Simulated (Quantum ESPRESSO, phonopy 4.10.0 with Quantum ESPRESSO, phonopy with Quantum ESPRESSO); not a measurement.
# BeS (F-43m): linear response and finite displacements, part 2 of 2

Do displaced supercells give the phonons of BeS (F-43m) that linear response gives?

Quantum ESPRESSO 7.5; DFT PBE, scalar-relativistic, plane waves, GBRV ultrasoft pseudopotentials.

So far. Step 9 (Modes with the sum rule): The rule also moves an optical mode by 1.1 cm⁻¹. Step 12 (Modes along a direction of q (1 0 0)): The field moves one mode, from 559 to 658 cm⁻¹; the others stay. The relaxed cell has a = 4.877 Å (conventional setting).

The database entry behind the starting cell differs from later determinations by our own check (0.1 to 0.3 % short, probably kX units), so it need not match the best structure at ambient conditions.

### 16. Force constants by phonopy

Forces over shifts give the constants, and symmetry fills in the rest; only wavevectors that fit the supercell are exact.

This step: DFT PBE, scalar-relativistic, plane waves, GBRV ultrasoft pseudopotentials (phonopy 4.10.0 with Quantum ESPRESSO 7.5).

Input file phonons.py:

```python
import numpy as np
from ase.io import read
from phonopy import Phonopy
from phonopy.structure.atoms import PhonopyAtoms

cell = PhonopyAtoms(symbols=['Be', 'S'],
                    cell=[[-2.43854689, 0.0, 2.43854689], [0.0, 2.43854689, 2.43854689], [-2.43854689, 2.43854689, 0.0]],
                    scaled_positions=[[0.0, 0.0, 0.0], [0.25, 0.25, 0.25]])
ph = Phonopy(cell, supercell_matrix=np.diag([2, 2, 2]), primitive_matrix=np.eye(3))
ph.generate_displacements(distance=0.02)
n = len(ph.supercells_with_displacements)
print('displaced supercells:', n, 'of', len(ph.supercell), 'atoms')
forces = np.array([read(f'disp-{i + 1:03d}.out', format='espresso-out').get_forces() for i in range(n)])
ph.forces = forces - forces.mean(axis=1, keepdims=True)
ph.produce_force_constants()
ph.symmetrize_force_constants()
ph.run_mesh([2, 2, 2], is_gamma_center=True)
m = ph.get_mesh_dict()
for q, w, f in zip(m['qpoints'], m['weights'], m['frequencies']):
    print('q', np.round(q, 4), 'weight', w, 'THz', np.round(f, 3))
ph.run_mesh([15, 15, 15], is_gamma_center=True)
ph.run_thermal_properties(temperatures=[100, 300, 600, 900], cutoff_frequency=0.05)
for t, F, S, C in zip(*ph.thermal_properties.thermal_properties):
    print(f'T {t:.0f} K  F {F:.3f} kJ/mol  S {S:.3f} J/K/mol  Cv {C:.3f} J/K/mol')
```

Command:

```console
> python phonons.py
```

Numbers from this step:

* mean frequency: 399.5 cm⁻¹
* Debye temperature (second moment): 808 K
* logarithmic mean frequency: 354.8 cm⁻¹
* lowest frequency on the path: 0 cm⁻¹
* highest optical zone-centre mode (no LO-TO term): 558.6 cm⁻¹
* lowest optical zone-centre mode: 558.6 cm⁻¹
* lowest mode on the q mesh (acoustic ones at the zone centre apart): 164.6 cm⁻¹
* zero-point energy per atom: 74.29 meV
* heat capacity at 300 K: 18.17 J/(mol atoms K)
* vibrational entropy at 300 K: 15.60 J/(mol atoms K)

No LO-TO term; unit eigenvectors of the mass-weighted matrix. Modes at Γ, with each element's share of the kinetic energy:

```csv
mode,frequency (cm⁻¹),symmetry,Be %,S %
1,0.0,T2,22,78
2,0.0,T2,22,78
3,0.0,T2,22,78
4,558.6,T2,78,22
5,558.6,T2,78,22
6,558.6,T2,78,22
```

Frequencies (cm⁻¹) at each irreducible wavevector; negative means imaginary. Frequencies by wavevector:

```csv
q (fractions),star,mode 1,mode 2,mode 3,mode 4,mode 5,mode 6
0 0 0,1,0,0,0,558.6,558.6,558.6
-0.5 0 0,4,164.6,164.6,367.5,537.5,537.5,603.5
-0.5 -0.5 0,3,233.3,233.3,368.1,500.1,500.1,649.7
```

Phonopy, LO-TO term from ph.x's tensors. Phonon branches along the path, in cm⁻¹:

```csv
point,branch 1,branch 2,branch 3,branch 4,branch 5,branch 6
Γ,0,0,0,559,559,658
halfway,157,157,257,532,532,655
X,233,233,368,500,500,650
halfway,229,254,361,504,508,638
U,216,290,343,513,528,609
jump to K,216,290,343,513,528,609
halfway,132,194,265,544,548,623
Γ,0,0,0,559,559,658
halfway,115,115,251,548,548,635
L,165,165,368,538,538,604
halfway,197,248,351,524,554,585
W,264,269,336,506,560,582
halfway,249,250,355,503,519,627
X,233,233,368,500,500,650
```

The phonon density of states has structure finer than the step of the table below, so its rows give means over 25 cm⁻¹, whole bins alone (the curve runs from -10 to 688 cm⁻¹). Peaks (cm⁻¹: height): Be 542.9: 0.0435, 600.0: 0.0149; S 218.2: 0.0137, 341.1: 0.0227, 542.9: 0.00951.

Phonopy on the run's constants, 21x21x21 mesh, Gaussian sigma 5.0 cm-1. The phonon density of states by wavenumber; means over each step; values in 1/cm⁻¹/cell:

```csv
wavenumber (cm⁻¹),Be,S
25,3.4e-5,1.2e-4
50,1.3e-4,4.9e-4
75,3.0e-4,0.00107
100,5.7e-4,0.00211
125,9.9e-4,0.00374
150,0.00174,0.00683
175,0.00286,0.0116
200,0.00299,0.0127
225,0.00284,0.0130
250,0.00180,0.00986
275,0.00138,0.00914
300,6.2e-4,0.00507
325,6.1e-4,0.0108
350,3.6e-4,0.0151
375,1.1e-5,0.00124
400,0,0
425,0,0
450,0,0
475,6.0e-6,1.3e-6
500,0.00761,0.00190
525,0.0273,0.00635
550,0.0297,0.00597
575,0.00567,4.4e-4
600,0.0139,7.0e-4
625,0.0114,9.4e-4
650,0.00697,9.3e-4
675,1.1e-4,2.5e-5
```

Harmonic thermodynamic functions per atom, summed over the density of states scaled to three modes an atom; melting is ignored. Thermodynamic functions:

```csv
T (K),F_vib (meV/atom),S (J/mol-atom/K),C_V (J/mol-atom/K)
0,74.29,0,0
50,74.24,0.441,1.347
100,73.5,2.668,5.681
200,67.46,9.146,13.48
300,54.57,15.6,18.17
400,35.42,21.2,20.66
500,10.92,25.97,22.03
600,-18.18,30.07,22.85
700,-51.23,33.63,23.38
800,-87.76,36.78,23.73
900,-127.4,39.59,23.97
1000,-169.7,42.12,24.15
```

The path and the densities of states were interpolated afterwards from the same force constants, with ph.x's ε∞ and Born charges for the LO-TO term.

### 17. Side by side: QE ph.x and QE displaced cells

Worked out from the results:

| Quantity | Value |
| --- | --- |
| root-mean-square difference | 0.46 cm⁻¹ |
| largest difference | 0.84 cm⁻¹ |
| root-mean-square difference on the path | 0.6 cm⁻¹ |
| largest difference on the path | 1 cm⁻¹ |

The 12 of 18 modes that differ most. Frequencies side by side:

```csv
q (reciprocal lattice),mode,QE ph.x (cm⁻¹),QE displaced cells (cm⁻¹)
0 0 0,1,-18.62,0
0 0 0,2,-18.62,0
0 0 0,3,-18.62,0
0 0 0,4,557.7,558.6
0 0 0,5,557.7,558.6
0 0 0,6,557.7,558.6
0 0 -0.5,4,537,537.5
0 0 -0.5,5,537,537.5
0 0 -0.5,6,603.1,603.5
0 -0.5 -0.5,4,499.6,500.1
0 -0.5 -0.5,5,499.6,500.1
0 -0.5 -0.5,6,649.3,649.7
```

The two runs side by side. Further quantities:

```csv
quantity,QE ph.x,QE displaced cells
"CPU time (s, shared host)",440,670
```

The interpolated bands of the two lie on top of each other.

At the solved wavevectors the largest difference (acoustic modes at Γ apart) is 0.1 % of the highest mode.

### 18. Summary of results

```
space group after relaxation                                       : F-43m
volume per atom                                                    : 14.5 Å³
gap on the k-mesh                                                  : 3.15 eV
highest optical zone-centre mode (no LO-TO term)                   : 558.8 cm⁻¹
highest mode moved by the LO-TO term                               : 658.3 cm⁻¹
mean high-frequency dielectric constant                            : 5.27
largest Born charge in size (third of the trace)                   : 1.63 e
mean static dielectric constant                                    : 7.31
q mesh                                                             : 2×2×2
lowest mode on the q mesh (acoustic ones at the zone centre apart) : 164.4 cm⁻¹
zero-point energy per atom                                         : 74.4 meV
heat capacity at 300 K                                             : 18.2 J/(mol atoms K)
vibrational entropy at 300 K                                       : 15.5 J/(mol atoms K)
imaginary modes on the q mesh                                      : none
```

What this shows: QE ph.x and QE displaced cells agree to 0.84 cm⁻¹ (0.1 % of the highest mode compared) on all solved modes but the acoustic ones at Γ, without the LO-TO term. BeS (F-43m) is dynamically stable on the 2×2×2 mesh; its spectrum reaches 658 cm⁻¹. At the PBE level the optical modes of BeS (F-43m) at the zone centre (no LO-TO term) lie at 559 cm⁻¹. Along the directions run, the highest mode that the macroscopic field moves lies at 658 cm⁻¹. Lattice motion raises the mean dielectric constant from 5.270 to 7.313. The Born charge of S is -1.625 e against a formal charge of -2, somewhat under it. The Lyddane-Sachs-Teller relation holds: (ωLO/ωTO)² is 1.39 and ε₀/ε∞ is 1.39. These are harmonic frequencies at zero temperature: anharmonic shifts and linewidths and thermal expansion are left out. The q mesh stands for a supercell only 6.9 Å across, so branches between the solved wavevectors are rough.

Measured cost of this study's runs, whether or not they are used above (PBE, BeS, cutoff 45 Ry), on shared hosts:

| program | run | atoms | k-mesh | q-mesh | supercell | hardware | runs | wall time |
| --- | --- | --- | --- | --- | --- | --- | --- | --- |
| Quantum ESPRESSO's pw.x | SCF | 2 | 6×6×6 | – | – | 4 MPI ranks of Arm Neoverse V2 | 1 | 1.7 s |
| Quantum ESPRESSO's pw.x | cell relaxation | 2 | 8×8×8 | – | – | 4 MPI ranks of Arm Neoverse V2 | 1 | 8 s |
| Quantum ESPRESSO's pw.x | SCF | 2 | 8×8×8 | – | – | 4 MPI ranks of Arm Neoverse V2 | 1 | 2.8 s |
| Quantum ESPRESSO's ph.x | phonons by linear response | 2 | 8×8×8 | 2×2×2 | – | 4 MPI ranks of Arm Neoverse V2 | 1 | 1.8 min |
| Quantum ESPRESSO's q2r.x | real-space force constants | 2 | 8×8×8 | 2×2×2 | – | 1 thread of Arm Neoverse V2 | 1 | 0.49 s |
| Quantum ESPRESSO's matdyn.x | phonon dispersion | 2 | 8×8×8 | 2×2×2 | – | 1 thread of Arm Neoverse V2 | 2 | 0.48 to 0.5 s each |
| Quantum ESPRESSO's matdyn.x | phonon density of states | 2 | 8×8×8 | 2×2×2 | – | 1 thread of Arm Neoverse V2 | 1 | 5 s |
| Quantum ESPRESSO's dynmat.x | zone-centre modes, IR and Raman | 2 | 8×8×8 | – | – | 1 thread of Arm Neoverse V2 | 4 | 0.47 to 0.48 s each |
| Quantum ESPRESSO's pw.x | SCF | 16 in the unit cell | 4×4×4 | – | 2×2×2 | 1 thread of Arm Neoverse V2 | 2 | 5.5 to 5.6 min each |

Each time is that of one step. Some steps read the files of earlier runs, which need not all be listed here.

[Host names and launcher messages were left out of these logs when they were recorded.]

[Logs are printed without paths, hosts, clocks, repeated set-up lines and the standing remarks that a program may print on its own settings, such as how far it seeks lower states.]

[Hosts, paths, dates, database ids (printed as entryN), source tags and the programs' standing remarks are cut or masked in the printed files.]
